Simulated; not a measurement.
Computed results, one entry a study.

## Polarisability and absorbance of two-dimensional VO2 (model structure)

The cell holds 3 atoms: 1 V and 2 O. Cell: a = 2.921 Å, b = 3.059 Å, c = 16.900 Å, α = 90.0°, β = 90.0°, γ = 121.6°. All S replaced by O in a single layer of VS2. Vacuum lies along c.

```xyz
3
Lattice="2.9199 -0.0801 0.0000 -1.5294 2.6489 0.0000 0.0000 0.0000 16.9000" Properties=species:S:1:pos:R:3
V    -0.0463    1.7392    8.4500
O    -0.0398   -0.0230    9.4017
O     1.4766    0.8525    7.4983
```

| Item | Value |
| --- | --- |
| method | DFT, PBE+U, plane-wave PAW, default files, scalar-relativistic, independent-particle optical response without local fields (and 2 further levels or steps) |
| program | unnamed code |
| settings of one run | response mesh 20×20×1, line width 0.05 eV, cutoff 420 eV, Gaussian occupations, smearing width 0.02 eV, geometry relaxed, collinear spin, starting moments 2 0 0 μB |
| cost | 3 runs, 4 min in all on 4 threads of AMD EPYC 7R13 (Zen 3), shared host (the runs of this entry) |
| notes | The run is spin-polarised, with a total moment of 1.00 μB a cell (absolute 1.21). Values taken over the cell’s volume include its vacuum. The program’s warnings: optics band completion and optics gap not shown off mesh. Excitons and phonon-assisted transitions are missing, and so are local fields. The magnetic state comes from one start and need not be the lowest. |
| gap on the path | 1.32 eV |
| static polarisability along x | 2.87 Å |
| onset (0.5 % absorbance, or the direct gap if higher) | 1.57 eV |
| strongest absorbance peak | 6.21 eV |
| peak absorbance | 16.3 % |

At this level (PBE+U, independent particles) the VO2 sheet has a static in-plane polarisability of 2.87 Å and absorbs 4.3 % of green light at normal incidence (E ∥ x). Lines 0.05 eV wide carry a tail of absorption under the direct gap, past the threshold already at 1.52 eV.

[Logs are printed without paths, hosts, clocks, repeated set-up lines and the standing remarks that a program may print on its own settings, such as how far it seeks lower states.]

[Hosts, paths, dates, database ids (printed as entryN), source tags and the programs' standing remarks are cut or masked in the printed files.]
